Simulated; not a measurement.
# EuO (Fm-3m): relaxing the cell for a phonon run

Task: relax EuO (Fm-3m) tightly.

Method: DFT PBEsol+U, scalar-relativistic, plane waves, PAW.

The experiments to compare with:

For EuO, rock salt (literature value, 300 K), “Epitaxy, stoichiometry, and magnetic properties of Gd-doped EuO films on YSZ (001)” (2009, arxiv:0903.1632) quotes earlier work: lattice constant a (cubic lattice constant) 5.144 Å [Literature value at room temperature, quoted for substrate matching].

### 1. Starting point

The structure is cubic, space group Fm-3m (No. 225). Conventional cell: a = 5.144 Å, b = 5.144 Å, c = 5.144 Å, α = 90.00°, β = 90.00°, γ = 90.00°. Nearest to Eu lie 6 O at 2.57 Å. Nearest to O lie 6 Eu at 2.57 Å. Farther neighbours and most contacts between anions are not listed.

### 2. A magnetic order at the starting cell, 2 atoms

Phonons depend on the magnetic state, so simple orders are compared first, at the starting cell. This run starts ferromagnetic.

input.yaml reads:

```yaml
crystal:
  lattice:
    - [0.0, 2.57195, 2.57195]
    - [2.57195, 0.0, 2.57195]
    - [2.57195, 2.57195, 0.0]
  atoms:
    - { symbol: Eu, position: [0.0, 0.0, 0.0], spin: 7.0 }
    - { symbol: O, position: [0.5, 0.5, 0.5] }
kpoints:
  mp_grid: { grid: [10, 10, 10] }
hamiltonian:
  xc: pbesol
  hubbard: { sites: [{ species: Eu, l: f, u_eff: 6.0 }] }
scf:
  occupations: { method: gaussian, width: 0.05 }
  max_iter: 100
output:
  forces: true
  stress: true
  eigenvalues: true
  populations: true
magnetization:
  spin_polarized: true
```

Run with:

```bash
dft run input.yaml --threads 4 --pin off --max-ram 14336MiB --backend cpu --events-out ev --progress --plain --runs-dir out
```

Numbers of over 12 decimals in the logs are rounded to 6 here.

What it wrote:

```text
Eu: projections on atomic orbitals take those of the free atom [Kr 4d10] 4f7 5s2 5p6 5d0 6s2, of charge +0.00 (hamiltonian.pseudopotentials.projection_atoms); the dataset's partial waves leave at most 1.0e-3 of an orbital's norm unspanned inside its sphere
[...]
k-point 46 ↓: bands = [... 8 lower, 15.5239, 17.3951, 19.2403, 21.8071, 21.9499, 22.0203, 22.2649, 22.2893, ... 6 higher]
Occupation matrices written to <dir>
--- Löwdin populations: 2 sites ---
  site symbol       q [e]    m [muB]
     0     Eu     16.4318     7.1034
     1      O      6.5351    -0.1074
  spilling = 0.001439 (of n_electrons = 23.000000)
[key lines of the parts left out:]
SCF converged after 13 iterations (7 of them in the search for the orbital order of the open f shells)
Magnetization: 7.0000 μB (15.0000 up, 8.0000 down)
Free energy (F): -9227.986967 eV
Fermi energy:    12.604147 eV
P = ⅓ Tr σ = -3.1495 GPa (-31.495 kbar)
```

The job ended after 2.7 s (4 threads of Intel Xeon Platinum 8559C (Emerald Rapids), shared host; peak memory 0.48 GiB).

Numbers from this step:

```
magnetization          : 7.000 μB
absolute magnetization : 7.207 μB
site moments           : 6.747, -0.08911 μB
pressure               : -3.149 GPa
volume per atom        : 17.01 Å³
gap on the k-mesh      : 0.1694 eV
gap by spin            : 0.1694, 3.313 eV
direct gap on mesh     : 0.4017 eV
```

The cell carries a net spin moment of 7.00 μB and an absolute one of 7.21 μB.

### 3. A magnetic order at the starting cell, 4 atoms

Phonons depend on the magnetic state, so simple orders are compared first, at the starting cell. This run starts antiferromagnetic, q = (0.5, 0.5, 0.5).

System of this step: EuO (Fm-3m). The structure is cubic, space group Fm-3m (No. 225). The conventional cell has a = 5.144 Å, b = 5.144 Å, c = 5.144 Å, α = 90.00°, β = 90.00°, γ = 90.00°. Nearest to Eu lie 6 O at 2.57 Å. O has 6 Eu at 2.57 Å nearest. Farther neighbours and most contacts between anions are not listed.

input.yaml, the sections that differ from step 2:

```yaml
crystal:
  lattice:
    - [2.57195, 0.0, -2.57195]
    - [2.57195, -2.57195, 0.0]
    - [-2.57195, -2.57195, -5.1439]
  atoms:
    - { symbol: Eu, position: [0.0, 0.5, 0.5], spin: -7.0 }
    - { symbol: Eu, position: [0.0, 0.0, 0.0], spin: 7.0 }
    - { symbol: O, position: [0.5, 0.25, 0.75] }
    - { symbol: O, position: [0.5, 0.75, 0.25] }
# kpoints, hamiltonian, scf, output, magnetization: as in step 2
```

What it wrote:

```text
[...]
Crystal: 4 atoms, lattice volume = 68.053 Å³
Basis set: ecut = 420 eV, 1297 PW (Γ), exchange–correlation on 50×50×90 points (8 copies of the dense FFT grid, shifted against one another)
Bands: 39, of which v1, the nominal top of the filled ones, is band 23 counted from 1 (22 counted from 0)
Symmetry: 12 space group operations
[...]
k-point 115 ↓: bands = [... 19 lower, 11.7051, 11.7248, 11.7545, 11.8076, 15.4604, 15.5295, 17.2257, 17.8074, ... 12 higher]
Occupation matrices written to <dir>
--- Löwdin populations: 4 sites ---
  site symbol       q [e]    m [muB]
     0     Eu     16.4277    -7.0206
     1     Eu     16.4277     7.0206
     2      O      6.5388    -0.0000
     3      O      6.5388    -0.0000
  spilling = 0.001457 (of n_electrons = 46.000000)
[key lines of the parts left out:]
SCF converged after 15 iterations (8 of them in the search for the orbital order of the open f shells)
Magnetization: 0.0000 μB (23.0000 up, 23.0000 down)
Free energy (F): -18455.929202 eV
Fermi energy:    12.653657 eV
P = ⅓ Tr σ = -2.7196 GPa (-27.196 kbar)
```

Elapsed: 16 s, on 4 threads; peak memory 1 GiB.

Numbers from this step:

| Item | Value |
| --- | --- |
| absolute magnetization | 14.06 μB |
| site moments | -6.739, 6.739, -1.29e-7, -1.29e-7 μB |
| pressure | -2.720 GPa |
| gap on the k-mesh | 0.8907 eV |
| gap by spin | 0.8907, 0.8908 eV |
| direct gap on mesh | 1.011 eV |

At this level the gap is 0.89 eV on the k-mesh of the self-consistent run, which can miss the band edges. The cell carries a net spin moment of 0.00 μB and an absolute one of 14.06 μB, so the moments cancel.

### 4. A magnetic order at the starting cell, 4 atoms (run 2)

Phonons depend on the magnetic state, so simple orders are compared first, at the starting cell. This run starts antiferromagnetic, q = (0.5, 0.5, 0).

input.yaml, the sections that differ from step 3:

```yaml
crystal:
  lattice:
    - [2.57195, -2.57195, 0.0]
    - [-2.57195, -2.57195, 0.0]
    - [0.0, 0.0, -5.1439]
  atoms:
    - { symbol: Eu, position: [0.5, 0.5, 0.5], spin: -7.0 }
    - { symbol: Eu, position: [0.0, 0.0, 0.0], spin: 7.0 }
    - { symbol: O, position: [0.5, 0.5, 0.0] }
    - { symbol: O, position: [0.0, 0.0, 0.5] }
kpoints:
  mp_grid: { grid: [8, 8, 6] }
# hamiltonian, scf, output, magnetization: as in step 3
```

What it wrote:

```text
[...]
Crystal: 4 atoms, lattice volume = 68.053 Å³
Basis set: ecut = 420 eV, 1297 PW (Γ), exchange–correlation on 50×50×72 points (8 copies of the dense FFT grid, shifted against one another)
Bands: 39, of which v1, the nominal top of the filled ones, is band 23 counted from 1 (22 counted from 0)
Symmetry: 16 space group operations
[...]
k-point 59 ↓: bands = [... 19 lower, 11.7069, 11.7521, 11.7799, 11.8823, 15.6986, 15.6986, 16.5275, 16.5275, ... 12 higher]
Occupation matrices written to <dir>
--- Löwdin populations: 4 sites ---
  site symbol       q [e]    m [muB]
     0     Eu     16.4284    -7.0025
     1     Eu     16.4284     7.0025
     2      O      6.5382    -0.0361
     3      O      6.5382     0.0361
  spilling = 0.001453 (of n_electrons = 46.000000)
[key lines of the parts left out:]
SCF converged after 14 iterations (7 of them in the search for the orbital order of the open f shells)
Magnetization: 0.0000 μB (23.0000 up, 23.0000 down)
Free energy (F): -18455.925808 eV
Fermi energy:    12.729365 eV
P = ⅓ Tr σ = -2.7574 GPa (-27.574 kbar)
```

It took 8 s on 4 threads; peak memory 0.69 GiB.

The cell carries a net spin moment of 0.00 μB and an absolute one of 14.03 μB, so the moments cancel.

### 5. The orders compared

An antiferromagnetic start is carried into the relaxation if it ends more than 3 meV per atom below the ferromagnetic start.

This step gave:

* start carried on: ferromagnetic

Orders, by row:

```csv
starting order,atoms,energy from the first start (meV/atom),largest moment (μB),gap on mesh (eV),net moment of the cell (μB),order kept
ferromagnetic,2,0,6.75,0.17,7,yes
"antiferromagnetic, q = (0.5, 0.5, 0.5)",4,11.2,6.74,0.89,0,yes
"antiferromagnetic, q = (0.5, 0.5, 0)",4,12,6.73,0.69,0,yes
```

The start carried on is the ferromagnetic one.

### 6. Probe on a coarse mesh

First a cheap look: the gap decides the mesh and the occupations, the pressure tells how far the cell has to move.

System of this step: EuO (Fm-3m). Symmetry: Fm-3m, No. 225, cubic system. The conventional cell has a = 5.144 Å, b = 5.144 Å, c = 5.144 Å, α = 90.00°, β = 90.00°, γ = 90.00°. Nearest to Eu lie 6 O at 2.57 Å. Nearest to O lie 6 Eu at 2.57 Å. Farther neighbours and most contacts between anions are not listed.

input.yaml, the sections that differ from step 4:

```yaml
crystal:
  lattice:
    - [0.0, 2.57195, 2.57195]
    - [2.57195, 0.0, 2.57195]
    - [2.57195, 2.57195, 0.0]
  atoms:
    - { symbol: Eu, position: [0.0, 0.0, 0.0], spin: 7.0 }
    - { symbol: O, position: [0.5, 0.5, 0.5] }
kpoints:
  mp_grid: { grid: [6, 6, 6] }
scf:
  occupations: { method: gaussian, width: 0.1 }
  lower_state_search: "off"
# hamiltonian, output, magnetization: as in step 4
```

What it wrote:

```text
[...]
Crystal: 2 atoms, lattice volume = 34.027 Å³
Basis set: ecut = 420 eV, 645 PW (Γ), exchange–correlation on 50×50×50 points (8 copies of the dense FFT grid, shifted against one another)
Bands: 19, of which v1, the nominal top of the filled ones, is band 12 counted from 1 (11 counted from 0)
Symmetry: 48 space group operations
[...]
k-point 15 ↓: bands = [... 8 lower, 14.9893, 18.0701, 19.1141, 21.7266, 21.9330, 22.0457, 22.1817, 22.2855, ... 3 higher]
Occupation matrices written to <dir>
--- Löwdin populations: 2 sites ---
  site symbol       q [e]    m [muB]
     0     Eu     16.4308     7.1021
     1      O      6.5359    -0.1063
  spilling = 0.001451 (of n_electrons = 23.000000)
[key lines of the parts left out:]
SCF converged after 13 iterations
Magnetization: 7.0000 μB (15.0000 up, 8.0000 down)
Free energy (F): -9227.985361 eV
Fermi energy:    12.606141 eV
P = ⅓ Tr σ = -3.1145 GPa (-31.145 kbar)
```

Run time: 0.87 s. Hardware: 4 threads; peak memory 0.37 GiB.

A gap read on the k-mesh alone can miss the band edges.

This step gave:

| Item | Value |
| --- | --- |
| absolute magnetization | 7.205 μB |
| site moments | 6.748, -0.08816 μB |
| pressure | -3.115 GPa |
| gap on the k-mesh | 0.1678 eV |
| gap by spin | 0.1678, 3.310 eV |
| direct gap on mesh | 0.4004 eV |

The coarse mesh shows a gap of 0.17 eV and a pressure of -3.1 GPa.

(Part 1 of 2 ends here.)

[Logs are printed without paths, hosts, clocks, repeated set-up lines and the standing remarks that a program may print on its own settings, such as how far it seeks lower states.]

[Hosts, paths, dates, database ids (printed as entryN), source tags and the programs' standing remarks are cut or masked in the printed files.]
